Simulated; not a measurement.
# B_i (4-fold void) in BP (F-43m), charge +2, part 2 of 2

How does the lattice of BP (F-43m) respond to B_i (4-fold void) at charge +2, and which states lie at the filling edge? The model is a cell of 54 host atoms with 1 B put in.

Plane-wave PAW DFT, r2SCAN; relaxation and single points of a defect supercell at fixed charge in a uniform background.

So far: Set-up; Relaxing the atoms, r2SCAN.

**3. Single point on the relaxed structure**

Level of this step: plane-wave PAW DFT, r2SCAN; single point of a charged defect supercell on the structure relaxed with r2SCAN.

This run also reports how far each state near the gap is spread, and the spin density at the nuclei.

The input, qp2_M1.point/input.yaml:

```yaml
crystal:
  checkpoint: "../qp2_M1.relax.run"
  host: checkpoint
total_charge: 2
basis:
  ecutwfc: 500
  xc_grid: 2
hamiltonian:
  xc: r2scan
kpoints:
  mp_grid: { grid: [2, 2, 2], shift: [0.5, 0.5, 0.5] }
magnetization:
  spin_polarized: true
  initial_magnetization: 1
  spin_locking: { lock_magnetization: hard }
scf:
  occupations: { method: fixed }
  max_iter: 100
output:
  forces: true
  eigenvalues: true
  charged_corrections:
    epsilon: 9.31
    static_epsilon: 9.42
    defect_position: [0.75, 0.083333, 0.75]
  eigenstates: { localisation: true }
  populations: true
  efg: {}
checkpoint:
  read: "../qp2_M1.relax.run"
  write: "../qp2_M1.point.run"
  compress: false
  write_wavefunctions: false
  write_every: 100000
```

On the command line:

```console
dft run input.yaml --threads 4 --pin off --max-ram 7536MiB --backend cpu --events-out ev --progress --plain --runs-dir out
```

Numbers of over 12 decimals in the logs are rounded to 6 here.

The program printed:

```text
[...]
crystal.checkpoint: the structure is that of <dir>, a `relax` run, at its step 8: its result, under r2scan at a charge of 2 e; 55 atoms read, 0 with a starting moment; crystal.structure_sha256 for this input is
[...]
Crystal: 55 atoms, lattice volume = 630.197 Å³
Basis set: ecut = 500 eV, 16049 PW (Γ), exchange–correlation on 144×144×144 points (8 copies of the dense FFT grid, shifted against one another)
Bands: 164, of which v1, the nominal top of the filled ones, is band 109 counted from 1 (108 counted from 0)
Symmetry: 1 space group operations
[...]
k-points: 4 of 8 (time reversal used)
[...]
Stability of the state it starts from, as read at its close in the collinear treatment: not read, because the mixer in use, unlike msr1, does not test its closes by its own steps (another_mixer); its run was given moments
Starting moments: Σ|m| = 1 μB on 55 of 55 sites; this step starts from the density that it was given
[...]
SCF iter   1: F=—  HF=-24920.845676 eV  |F-HF|=—  |Δ(HF+E_count)|=         —  Δρ=3.76e-7 (↑3.76e-7 ↓3.57e-7)  dr2=2.79e-9  dr2_τ=2.18e-11  dr2_m=5.60e-11  M=1.000 μB ∫|m|=1.181 μB  β_m=1.20  ethr=4.08e-12  ⟨swp⟩=3.9  Hψ=3063  notcnv=0
[...]
SCF iter   2: F=-24920.845676 eV  HF=-24920.845676 eV  |F-HF|=6.04e-10  |Δ(HF+E_count)|=  6.91e-10  Δρ=2.83e-7 (↑2.83e-7 ↓2.70e-7)  dr2=1.69e-9  dr2_τ=1.20e-11  dr2_m=8.73e-12  M=1.000 μB ∫|m|=1.181 μB  ethr=1.29e-12  ⟨swp⟩=2.5  Hψ=2087  notcnv=0
SCF 1 converged in 2 iterations: F = -24920.845676 eV  dr2 = 1.69e-9
[...]
this state was not tested for a lower state beside it, because the mixer in use, unlike msr1, does not test its closes by its own steps (another_mixer; see scf.mixing.algorithm and scf.lower_state_search)
SCF converged after 2 iterations
Magnetization: 1.0000 μB (109.0000 up, 108.0000 down)
Absolute magnetization: 1.1837 μB (∫|ρ↑−ρ↓|, with the PAW one-centre terms)
[...]
Per-site moments (μB) at R_I (Å): [(0.00479691, 0.806125), (0.00283858, 0.806015), (0.00993523, 0.798386), [... 52 left out ...]
Free energy (F): -24920.845676 eV
[...]
Internal energy: -24920.845676 eV  (E = F + TS)
E sigma→0 (E₀):  -24920.845676 eV
Fermi energy:    9.257658 (↑ 9.257658, ↓ 9.150275) eV
[...]
--- Forces (eV/Å), atoms counted from 1 ---
  atom   1  B      0.00038693    -0.00297891     0.00291618
  atom   2  P      0.00030906     0.00134257    -0.00151527
  [... 2 atoms left out ...]
  atom   5  B     -0.00184493     0.00798894     0.00904300
  [... 18 atoms left out ...]
  atom  24  P      0.00455822     0.00072222    -0.00052931
  [... 11 atoms left out ...]
  atom  36  P      0.00090220     0.00101321    -0.00369017
  atom  37  B     -0.00378423    -0.00029312     0.00025792
  [... 2 atoms left out ...]
  atom  40  P      0.00800142     0.00187505    -0.00046201
  atom  41  B     -0.00172355    -0.00719794    -0.00774892
  [... 5 atoms left out ...]
  atom  47  B      0.00472933    -0.00620162     0.00911704
  [... 4 atoms left out ...]
  atom  52  P     -0.01412516     0.00211892    -0.00662283
  [... 1 atom left out ...]
  atom  54  P      0.00241776     0.00289905    -0.00166393
  atom  55  B     -0.00184563    -0.00213925    -0.00338560
  max |Σ_I F_I| component: 1.41e-3 eV/Å
--- PAW observables at the nuclei: V_zz in 10²¹ V/m², potentials from the cell's mean, atoms counted from 1 ---
  [... 8 lines on atoms farther from the defect left out ...]
  atom   5  B  V_zz =    -0.732598   η = 0.3126   by run symmetry: allowed
            electrostatic potential = -324.943337 V   contact ρ = 484.658995 e/Å³   contact ρ_s (e/Å³): all electrons -0.040885, valence -0.035439
  [... 36 lines on atoms farther from the defect left out ...]
  atom  24  P  V_zz =    +2.261671   η = 0.2511   by run symmetry: allowed
[...]
atom  36  P  V_zz =    +2.197278   η = 0.4123   by run symmetry: allowed
[...]
atom  37  B  V_zz =    -0.115398   η = 0.4431   by run symmetry: allowed
[...]
atom  40  P  V_zz =    -6.309000   η = 0.3005   by run symmetry: allowed
[...]
atom  41  B  V_zz =    -0.691288   η = 0.1942   by run symmetry: allowed
[...]
atom  47  B  V_zz =    -0.734442   η = 0.3211   by run symmetry: allowed
[...]
atom  52  P  V_zz =    -6.359550   η = 0.2811   by run symmetry: allowed
[...]
atom  54  P  V_zz =    +2.258691   η = 0.2516   by run symmetry: allowed
[...]
atom  55  B  V_zz =    -1.290372   η = 0.0668   by run symmetry: allowed
[...]
--- Charged-cell corrections in eV (Makov–Payne, q = +2.000 e, ε = 9.310 of the electrons, 9.420 with the ions) ---
[...]
E_corr1          = +1.042108  (monopole, q²α_M/2εL)
  F Makov-Payne    = n/a  (the rows are of the electrons' constant alone; dft place-levels tells what screens the charge)
[...]
--- Band table (eV; the first three rows and the last of 8) ---
[...]
[... further k-points left out ...]
--- Löwdin populations: 55 sites ---
  site symbol       q [e]    m [muB]
     0      B      3.6695     0.0070
     1      P      4.2078     0.0053
  [... 2 atoms left out ...]
     4      B      3.5427     0.0022
  [... 18 atoms left out ...]
    23      P      4.2033     0.0354
  [... 11 atoms left out ...]
    35      P      4.2049     0.0342
    36      B      3.6760     0.0134
  [... 2 atoms left out ...]
    39      P      4.0789     0.0021
    40      B      3.5468     0.0009
  [... 5 atoms left out ...]
    46      B      3.5420     0.0022
  [... 4 atoms left out ...]
    51      P      4.0770     0.0031
  [... 1 atom left out ...]
    53      P      4.2035     0.0353
    54      B      3.1526     0.6307
  spilling = 0.008730 (of n_electrons = 217.000000)
```

Run time: 46 s. Hardware: 4 threads of Arm Neoverse V2, shared host; peak memory 3 GiB.

States next to the filling edge at the first k-point, on the run's own zero (eigenstates.tsv). The participation number counts the atoms that a state is spread over, of 55; bands count from 0.

| spin | band | energy (eV) | occupation | participation | largest share on | share |
| --- | --- | --- | --- | --- | --- | --- |
| down | 102 | 7.854 | 1.00 | 46.0 | B15 | 0.03 |
| down | 103 | 8.142 | 1.00 | 53.1 | P12 | 0.03 |
| down | 104 | 8.178 | 1.00 | 50.7 | B31 | 0.03 |
| down | 105 | 8.367 | 1.00 | 51.5 | B33 | 0.03 |
| down | 106 | 9.064 | 1.00 | 52.3 | B31 | 0.03 |
| down | 107 | 9.150 | 1.00 | 52.0 | B31 | 0.03 |
| down | 108 | 9.850 | 0.00 | 10.4 | B55 | 0.28 |
| down | 109 | 10.323 | 0.00 | 18.1 | B55 | 0.16 |
| down | 110 | 10.890 | 0.00 | 32.4 | P22 | 0.07 |
| down | 111 | 10.934 | 0.00 | 38.2 | P40 | 0.09 |
| down | 112 | 11.365 | 0.00 | 50.0 | P16 | 0.03 |
| up | 103 | 8.077 | 1.00 | 49.2 | B55 | 0.05 |
| up | 104 | 8.169 | 1.00 | 50.7 | B31 | 0.03 |
| up | 105 | 8.349 | 1.00 | 52.1 | B33 | 0.03 |
| up | 106 | 8.555 | 1.00 | 12.6 | B55 | 0.26 |
| up | 107 | 9.139 | 1.00 | 52.0 | B55 | 0.03 |
| up | 108 | 9.142 | 1.00 | 52.1 | B31 | 0.03 |
| up | 109 | 9.939 | 0.00 | 16.4 | B55 | 0.17 |
| up | 110 | 10.846 | 0.00 | 30.5 | P22 | 0.08 |
| up | 111 | 10.906 | 0.00 | 37.5 | P40 | 0.09 |
| up | 112 | 11.335 | 0.00 | 50.3 | P16 | 0.03 |
| up | 113 | 11.442 | 0.00 | 47.6 | P52 | 0.03 |

Under r2SCAN at the first k-point of a 2×2×2 shifted mesh, the highest filled state is spin down, spread over 52 of 55 atoms, and the lowest empty one, 0.70 eV above it, is spin down, spread over 10 of 55 atoms.

Valence electrons by atom (Löwdin), nearest atoms first, with the excess over far atoms of the same element, which can also hold differences between inequivalent host sites (the log counts sites from 0):

| atom | distance from the centre (Å) | electrons | excess |
| --- | --- | --- | --- |
| B55 | 0.82 | 3.153 | -0.516 |
| B5 | 1.92 | 3.543 | -0.126 |
| B47 | 1.93 | 3.542 | -0.127 |
| B41 | 1.93 | 3.547 | -0.122 |
| B37 | 2.02 | 3.676 | 0.007 |
| P54 | 2.30 | 4.204 | -0.007 |
| P36 | 2.31 | 4.205 | -0.006 |
| P24 | 2.31 | 4.203 | -0.007 |

The largest moments in the atoms' spheres: B55 0.27, P24 0.02, P54 0.02, P36 0.02, B45 0.01, B3 0.01 μB.

Isotropic hyperfine couplings from the contact spin densities (Fermi contact term with core polarisation, no dipolar part), the largest:

| atom | isotope | distance from the centre (Å) | contact spin density (e/Å³) | A (MHz) |
| --- | --- | --- | --- | --- |
| B55 | 11B | 0.82 | 0.724 | 153.9 |
| P24 | 31P | 2.31 | 0.424 | 113.8 |
| P54 | 31P | 2.30 | 0.423 | 113.4 |
| P36 | 31P | 2.31 | 0.413 | 110.9 |
| P38 | 31P | 3.93 | 0.363 | 97.6 |
| P28 | 31P | 3.93 | 0.130 | 35.0 |
| P16 | 31P | 3.93 | 0.130 | 34.9 |
| P34 | 31P | 3.93 | 0.124 | 33.2 |
| B37 | 11B | 2.02 | 0.134 | 28.5 |
| P6 | 31P | 3.94 | 0.0916 | 24.6 |

From the caveats of place-levels on the r2SCAN run of this state at a 2×2×2 shifted mesh, each cut to its opening words:

- charge +2 (1 μB): it parts from the run at its places by a charge that spreads by about 1.6 Å along one vector (1.4 Å or more is wide), by its potential at epsilon 9.31, taken [...]
- charge +2 (1 μB): a band-filling correction moves a carrier to the host's band edge, which changes its energy by -0.191 eV
- charge +2 (1 μB): its alignment with the host at atomic sites is doubtful: the mean over the far sites moves by -0.0738 eV from their farther parts to their nearer, more than [...]
- charge +2 (1 μB): the far atoms show a dipole or second moment of the defect's charge, for which the correction takes or leaves out 0.343 eV: further moments aren't read, and [...]
- charge +2 (1 μB): flagged: stability check not made

**4. Summary of results**

```
charge                                                                 : +2
total moment                                                           : 1.00 μB, locked in the input
energy gained in the first finished relaxation of this state as set up : 2.40 eV, from the start as set up
largest displacement from the places given at the start                : 0.82 Å
neighbours of B55                                                      : B 1.85, B 1.85, B 1.85, P 2.00, P 2.00, P 2.00 Å
highest filled state at the first k-point                              : spin down, spread over 52 of 55 atoms
lowest empty state at the first k-point                                : 0.70 eV above it, spin down, spread over 10 of 55 atoms
```

In words: At charge +2 the cell relaxes by 2.40 eV from its start (a figure that depends in part on that start) in its first finished relaxation; after the last one (r2SCAN) atoms stand up to 0.82 Å from the places given at the start; at the first k-point the highest filled state is spread over 52 of 55 atoms and the lowest empty one lies 0.70 eV above it. place-levels (r2SCAN) holds charge +2 at 1 μB, and puts (+3/+2) at 0.00 eV (with band filling) and (+2/+1) at 0.00 eV (with band filling) above the valence top, with a gap of 1.41 eV. The energy fell by 2.398 eV from the randomly displaced start; against the sites as typed, B55 ends farthest off, by 0.82 Å, once the mean shift is taken out. B55 ends 0.82 Å from where it was put, so the defect's name tells the start alone. Against a neutral run at the same places, place-levels reads the difference in charge as wide (1.65 Å where it is widest against the cell, wide from 1.36 Å); the carrier so read can be that of either run. Under r2SCAN at a 2×2×2 shifted mesh, the place-levels run that reads this state adds a band-filling term of -0.19 eV, which it does where it finds carriers beyond a band edge of the host. Keep in mind: r2SCAN makes the gap too small and tends to spread out bound carriers.

[Logs are printed without paths, hosts, clocks, repeated set-up lines and the standing remarks that a program may print on its own settings, such as how far it seeks lower states.]

[Hosts, paths, dates, database ids (printed as entryN), source tags and the programs' standing remarks are cut or masked in the printed files.]

[A defect's name tells the site on which it was built; relaxed atoms can leave that site.]

[For some hosts the program warned that the k-mesh of the response run may be too coarse for force constants and the static dielectric constant; such warnings are not shown here.]
